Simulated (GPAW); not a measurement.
KF (Carobbiite), treated twice.

```xyz
2
Lattice="0.0000 2.6719 2.6719 2.6719 0.0000 2.6719 2.6719 2.6719 0.0000" Properties=species:S:1:pos:R:3 pbc="T T T"
K     0.0000    0.0000    0.0000
F     2.6719    2.6719    2.6719
```

The cell and positions come from the Crystallography Open Database and are kept as given unless a step says otherwise.

The first (GPAW, one-shot HSE06 on PBE, PAW, 6×6×6 mesh, static) moved the gap on the mesh from 6.18 eV to 8.32 eV.

Q: What gap does the second give (GPAW, G0W0 on PBE, extrapolated in the cutoff, PAW, 6×6×6 mesh, screening to 200 eV, Godby-Needs plasmon pole)?

9.75 eV, that is +1.43 eV from the first. The hybrid holds a fixed share of exchange, while G0W0 computes the screening of this system.

These stock PAW sets were not made for GW.

In the G0W0, extrapolated in the cutoff run levels were corrected at 1 k point alone, so a gap called «on the mesh» is the least over those, and an edge elsewhere would be missed.

Wall times in the study that this comes from, which may hold more runs than are used here (GPAW, KF, 2 atoms, cutoff 600 eV), all on 4 MPI ranks of Intel Xeon Platinum 8259CL at 2.50GHz (Skylake/Cascade Lake), shared host:

| run | level | k-mesh | bands | screening cutoff | frequencies | wall time |
| --- | --- | --- | --- | --- | --- | --- |
| SCF | PBE | 8×8×8 | – | – | – | 9.6 s |
| states at fixed density | PBE | 6×6×6 | 255 | – | – | 16 s |
| hybrid levels | HSE06 on PBE | 6×6×6 | – | – | – | 6.1 s |
| G0W0 | PBE | 6×6×6 | – | 200 eV | plasmon pole | 11 min |

Each time is that of one step. Some steps read the files of earlier runs, which need not all be listed here.

[Paths, hosts, dates, memory and timing lines, banners, echoed tables and standing remarks are left out of the program output.]

[Logs are printed without paths, hosts, clocks, repeated set-up lines and the standing remarks that a program may print on its own settings, such as how far it seeks lower states.]

[Runs of the session that timed out or met a known fault of the program may be left out.]

[Hosts, paths, dates, database ids (printed as entryN), source tags and the programs' standing remarks are cut or masked in the printed files.]
